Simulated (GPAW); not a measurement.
**HgTe (Coloradoite): convergence and level of theory in optics**

Settings are changed, step by step, from a base run on HgTe (Coloradoite). The cell comes from an older database entry, whose edges can differ from later determinations, mostly by under a per cent.

Method: DFT, PBE, plane-wave PAW (GPAW data sets), scalar-relativistic, RPA, optical limit, in GPAW 26.7.0.

The database entry behind the starting cell differs from later determinations by our own check (about 0.5 % short), so it need not match the best structure at ambient conditions.

**1. The starting structure**

The structure is cubic, space group F-43m (No. 216). The conventional cell has a = 6.429 Å, b = 6.429 Å, c = 6.429 Å, α = 90.00°, β = 90.00°, γ = 90.00°. Nearest to Hg lie 4 Te at 2.78 Å. Te has 4 Hg at 2.78 Å nearest. Farther neighbours and most contacts between anions are not listed.

Coordinates:

```
Hg Te
1.0
     0.00000    3.21450    3.21450
     3.21450    0.00000    3.21450
     3.21450    3.21450    0.00000
Hg Te
1 1
Direct
  0.00000 0.00000 0.00000
  0.75000 0.75000 0.75000
```

**2. Ground state**

First the ground state: is it a metal or has it a gap?

This step: DFT, PBE, plane-wave PAW (GPAW data sets), scalar-relativistic, ground state (GPAW 26.7.0).

gs.py

```python
from ase import Atoms
from ase.dft.bandgap import bandgap
from gpaw import GPAW, PW, FermiDirac

atoms = Atoms(['Hg', 'Te'],
              cell=[[0.000000000000, 3.214500000000, 3.214500000000],
                    [3.214500000000, 0.000000000000, 3.214500000000],
                    [3.214500000000, 3.214500000000, 0.000000000000]],
              scaled_positions=[[0.000000000000, 0.000000000000, 0.000000000000],
                                [0.750000000000, 0.750000000000, 0.750000000000]],
              pbc=[True, True, True])
atoms.calc = GPAW(mode=PW(500), xc='PBE', kpts={'size': (6, 6, 6), 'gamma': True},
                  occupations=FermiDirac(0.05), maxiter=150, txt='gs.txt')
print('energy (eV)', atoms.get_potential_energy())
print('Fermi level (eV)', atoms.calc.get_fermi_level())
print('valence electrons', atoms.calc.get_number_of_electrons())
print('gap (eV)', bandgap(atoms.calc, output=None)[0])
print('direct gap (eV)', bandgap(atoms.calc, direct=True, output=None)[0])
atoms.calc.write('gs.gpw')
```

Launch:

```bash
OMP_NUM_THREADS=1 python gs.py
```

Numbers of over 12 decimals in the logs are rounded to 6 here.

Log:

```text
__  _  _
 | _ |_)|_||  |
 |__||  | ||/\| - 26.7.0

Versions:
  Python: 3.12.14
  ASE:    3.29.0
  Numpy:  2.5.5
  Scipy:  1.18.1
  Libxc:  7.0.0

Input parameters:
  mode=PW(ecut=500.0),
  kpts=MonkhorstPack(size=(6, 6, 6), gamma=True),
  maxiter=150,
  occupations=Occupations(name='fermi-dirac', width=0.05, fixmagmom=False),
  xc=XC(name='PBE')

Diagonalizing LCAO Hamiltonian
Converting LCAO to pw mode

[...]
| band index |      eig [eV] | occ [0-2] |
|          0 |       -58.854 |     2.000 |
|        ... |               |           |
|          5 |        -2.857 |     2.000 |
|          6 |        -2.857 |     2.000 |
[...]
|         14 |         8.932 |     0.000 |
|         15 |         8.932 |     0.000 |

No gap
No difference between direct/indirect transitions

--- standard output ---
energy (eV) -4.415121
Fermi level (eV) 4.736124
valence electrons 24.0
gap (eV) 0.0
direct gap (eV) 0.0
[key lines of the parts left out:]
Converged in 10 steps
Free energy:      -4.415596
dipole moment: (-17.484758, -17.484758, -17.484758)  # |e|*Ang
```

Wall time 10 s (1 thread of Arm Neoverse V1, shared host); peak memory 0.15 GiB.

Read-outs, printed or worked out from the files:

```
energy       : -4.415 eV
Fermi energy : 4.736 eV
electrons    : 24
```

There are states at the Fermi level within the smearing, so the occupations stay smeared and the carriers get a Drude term.

**3. Bands for the response**

At the fixed density, many empty bands are solved on the mesh of the response, since the spectrum sums over them.

This step: DFT, PBE, plane-wave PAW (GPAW data sets), scalar-relativistic, bands at fixed density (GPAW 26.7.0).

nscf.py

```python
from ase.dft.bandgap import bandgap
from gpaw import GPAW, FermiDirac

calc = GPAW('gs.gpw').fixed_density(kpts={'size': (9, 9, 9), 'gamma': True}, nbands=51, convergence={'bands': 45},
                                    occupations=FermiDirac(0.05), txt='nscf.txt')
print('gap (eV)', bandgap(calc, output=None)[0])
print('direct gap (eV)', bandgap(calc, direct=True, output=None)[0])
print('top band over the Fermi level (eV)', min(calc.get_eigenvalues(kpt=k)[44] for k in range(len(calc.get_ibz_k_points()))) - calc.get_fermi_level())
calc.write('full.gpw', mode='all')
```

Launch:

```bash
OMP_NUM_THREADS=1 python nscf.py
```

Log:

```text
Diagonalizing LCAO Hamiltonian
Converting LCAO to pw mode
convergence criteria:
- Maximum integral of absolute [eigenst]ate change: 4e-08 eV^2 / valence electron
maximum number of iterations: 150

SCF iterations
|iter     |      energy | eigst |  dens |
|iter:   1||             | +3.63 |       |
|iter:   2||             | +2.26 |       |
|iter:   3||             | +1.26 |       |
[...]
|iter:  12||             | -6.80 |       |
|iter:  13||             | -7.38 |       |
|iter:  14||             | -7.80c|       |
SCF steps: 14
  __  _  _
 | _ |_)|_||  |
 |__||  | ||/\| - 26.7.0

Versions:
  Python: 3.12.14
  ASE:    3.29.0
  Numpy:  2.5.5
  Scipy:  1.18.1
  Libxc:  7.0.0

Input parameters:
  mode=PW(ecut=500.0),
  convergence={'bands': 45},
  gpts=array([24, 24, 24]),
  kpts=MonkhorstPack(size=(9, 9, 9), gamma=True),
  maxiter=150,
  nbands=51,
  occupations=Occupations(name='fermi-dirac', width=0.05, fixmagmom=False),
  parallel={},
  xc=XC(name='PBE')

--- standard output ---
gap (eV) 0.0
direct gap (eV) 0.0
top band over the Fermi level (eV) 30.092119
```

It took 74 s on 1 thread; peak memory 0.21 GiB.

**4. Dielectric function, RPA**

Transitions between filled and empty bands, summed over the zone, give the optical response, so mesh, band count and broadening shape it.

The induced potential is part of this response.

This step: DFT, PBE, plane-wave PAW (GPAW data sets), scalar-relativistic, RPA, optical limit (GPAW 26.7.0).

df.py

```python
from gpaw.response.df import DielectricFunction

df = DielectricFunction('full.gpw', frequencies={'type': 'nonlinear', 'domega0': 0.03, 'omega2': 8},
                        ecut=60,
                        eta=0.15,
                        nbands=45,
                        rate=0.1,
                        txt='df.txt')
for direction in ['x']:
    df.get_dielectric_function(xc='RPA', direction=direction, filename=f'df_{direction}.csv')
```

Launch:

```bash
OMP_NUM_THREADS=1 python df.py
```

Log:

```text
Using integrator: PointIntegrator
NonLinearFrequencyDescriptor(from 0.000 to 96.040 eV, 537 points)
Nonperiodic BCs:  [False False False]
Using integrator: PointIntegrator
NonLinearFrequencyDescriptor(from 0.000 to 96.040 eV, 537 points)
Nonperiodic BCs:  [False False False]
Using integrator: PointIntegrator

Calculating chi0 body with:
    Ground state adapter containing:
    Number of spins: 1
    Number of kpoints: 729
    Number of irreducible kpoints: 35
    Number of completely occupied states: 9
    Number of partially occupied states: 13

[...]
Integral kind: spectral function wings

Calculating drude chi0 with:
    Number of frequency points:537
    Plasma frequency decay rate: 0.1 eV

    Ground state adapter containing:
    Number of spins: 1
    Number of kpoints: 729
    Number of irreducible kpoints: 35
    Number of completely occupied states: 9
    Number of partially occupied states: 13

Symmetries of q_c:
    Direct symmetries (Uq -> q): 24
    Indirect symmetries (TUq -> q): 24
In total 48 allowed symmetries.

35 groups of equivalent kpoints. 95.198903% reduction.

Integral kind: intraband
Plasma frequency:
[[0.31+0.j 0.  +0.j 0.  -0.j]
 [0.  +0.j 0.31+0.j 0.  -0.j]
 [0.  -0.j 0.  -0.j 0.31+0.j]]
```

The job ended after 14 s (1 thread; peak memory 0.33 GiB).

Numbers from this step:

- centre of weight of the strongest loss peak in the window: 15.10 eV

The Im ε, E ∥ x has structure finer than the step of the table below, so its rows give means over 1 eV, whole bins alone (the curve runs from 0.305 to 21.9 eV). Peaks (eV: height): 0.8: 10.7, 1.5: 12.5, 2.7: 9.82, 3.7: 8.40, 4.6: 9.87.

Sum at mesh points, not converged in k. Im ε, E ∥ x against photon energy; means over each step:

photon energy (eV), Im ε, E ∥ x and a bar:
```
        1        7.5 #######################
        2        9.6 ##############################
        3        7.3 #######################
        4        8.2 ##########################
        5        7.2 ######################
        6        5.4 ################
        7        3.7 ###########
        8        2.2 ######
        9        1.6 ####
       10        1.7 ####
       11        1.0 ##
       12        0.9 ##
       13        0.8 #
       14        0.6 #
       15        0.5 #
       16        0.5 
       17        0.5 
       18        0.5 
       19        0.4 
       20        0.4 
       21        0.3
```

**5. ALDA kernel**

The adiabatic LDA kernel adds short-range exchange and correlation to the response; in crystals it binds no excitons.

This step: DFT, PBE, plane-wave PAW (GPAW data sets), scalar-relativistic, linear-response TDDFT with the ALDA kernel, optical limit (GPAW 26.7.0).

Changes to df.py since step 4:

```diff
@@ -9,2 +9,2 @@
 for direction in ['x']:
-    df.get_dielectric_function(xc='RPA', direction=direction, filename=f'df_{direction}.csv')
+    df.get_dielectric_function(xc='ALDA', direction=direction, filename=f'df_{direction}.csv')
```

Launch:

```bash
OMP_NUM_THREADS=1 python df.py
```

Log:

```text
Using integrator: PointIntegrator
NonLinearFrequencyDescriptor(from 0.000 to 96.040 eV, 537 points)
Nonperiodic BCs:  [False False False]
Using integrator: PointIntegrator
NonLinearFrequencyDescriptor(from 0.000 to 96.040 eV, 537 points)
Nonperiodic BCs:  [False False False]
Using integrator: PointIntegrator

Calculating chi0 body with:
    Ground state adapter containing:
    Number of spins: 1
    Number of kpoints: 729
    Number of irreducible kpoints: 35
    Number of completely occupied states: 9
    Number of partially occupied states: 13

[...]
Integral kind: spectral function wings

Calculating drude chi0 with:
    Number of frequency points:537
    Plasma frequency decay rate: 0.1 eV

    Ground state adapter containing:
    Number of spins: 1
    Number of kpoints: 729
    Number of irreducible kpoints: 35
    Number of completely occupied states: 9
    Number of partially occupied states: 13

Symmetries of q_c:
    Direct symmetries (Uq -> q): 24
    Indirect symmetries (TUq -> q): 24
In total 48 allowed symmetries.

35 groups of equivalent kpoints. 95.198903% reduction.

Integral kind: intraband
Plasma frequency:
[[0.31+0.j 0.  +0.j 0.  -0.j]
 [0.  +0.j 0.31+0.j 0.  -0.j]
 [0.  -0.j 0.  -0.j 0.31+0.j]]
```

Elapsed: 16 s, on 1 thread; peak memory 0.9 GiB.

The Im ε has structure finer than the step of the table below, so its rows give means over 0.5 eV, whole bins alone (the curve runs from 0.305 to 21.9 eV). Peaks (eV: height): base run 0.81: 10.7, 1.45: 12.5, 2.66: 9.82, 3.68: 8.40, 4.61: 9.87; ALDA kernel 0.81: 10.9, 1.45: 13.1, 2.66: 10.5, 3.68: 8.93, 4.29: 10.2, 5.97: 6.57.

The runs together. The Im ε by photon energy; means over each step:

```csv
photon energy (eV),base run,ALDA kernel
1.0,7.06,7.28
1.5,10.6,11.1
2.0,9.31,9.77
2.5,8.97,9.54
3.0,6.65,7.04
3.5,7.41,7.95
4.0,7.76,8.29
4.5,9.34,9.68
5.0,6.46,6.52
5.5,5.83,6.00
6.0,5.73,5.96
6.5,4.78,4.88
7.0,3.61,3.57
7.5,2.76,2.73
8.0,2.07,2.06
8.5,1.74,1.78
9.0,1.53,1.65
9.5,1.68,1.85
10.0,1.79,1.74
10.5,1.21,1.14
11.0,1.05,1.03
11.5,0.970,0.969
12.0,0.894,0.895
12.5,0.835,0.850
13.0,0.764,0.761
13.5,0.645,0.650
14.0,0.621,0.641
14.5,0.612,0.620
15.0,0.513,0.514
15.5,0.557,0.557
16.0,0.445,0.440
16.5,0.411,0.417
17.0,0.474,0.489
17.5,0.493,0.503
18.0,0.477,0.486
18.5,0.465,0.474
19.0,0.432,0.438
19.5,0.406,0.404
20.0,0.371,0.366
20.5,0.313,0.306
21.0,0.349,0.349
21.5,0.377,0.366
```

**6. Outcome**

```json
{"centre of weight of the strongest loss peak in the window, first axis": "15.1 eV"}
```

What this shows: The carriers' damping of 0.1 eV is typed, not computed; it shapes the response at the lowest energies. Spin-orbit coupling is left out although heavy atoms are present. In this version of GPAW the matrix elements of the optical limit are incomplete, which can lower ε − 1 by up to a tenth where first-row anions or d states rule, and shift it by more in d metals. GPAW's carrier term has the form −ωp²/(ω + i·rate)², which damps like twice the rate and fails at low energy, so the curves leave the lowest energies out. In the base run the sum runs over mesh points 0.19 Å⁻¹ apart with no interpolation, so peaks are partly noise of the mesh, and the Drude plasma energy, a sum over the Fermi surface, isn't converged.

[Machine, clock and banner lines and Python warnings are left out of the logs.]

[Logs are printed without paths, hosts, clocks, repeated set-up lines and the standing remarks that a program may print on its own settings, such as how far it seeks lower states.]

[Hosts, paths, dates, database ids (printed as entryN), source tags and the programs' standing remarks are cut or masked in the printed files.]
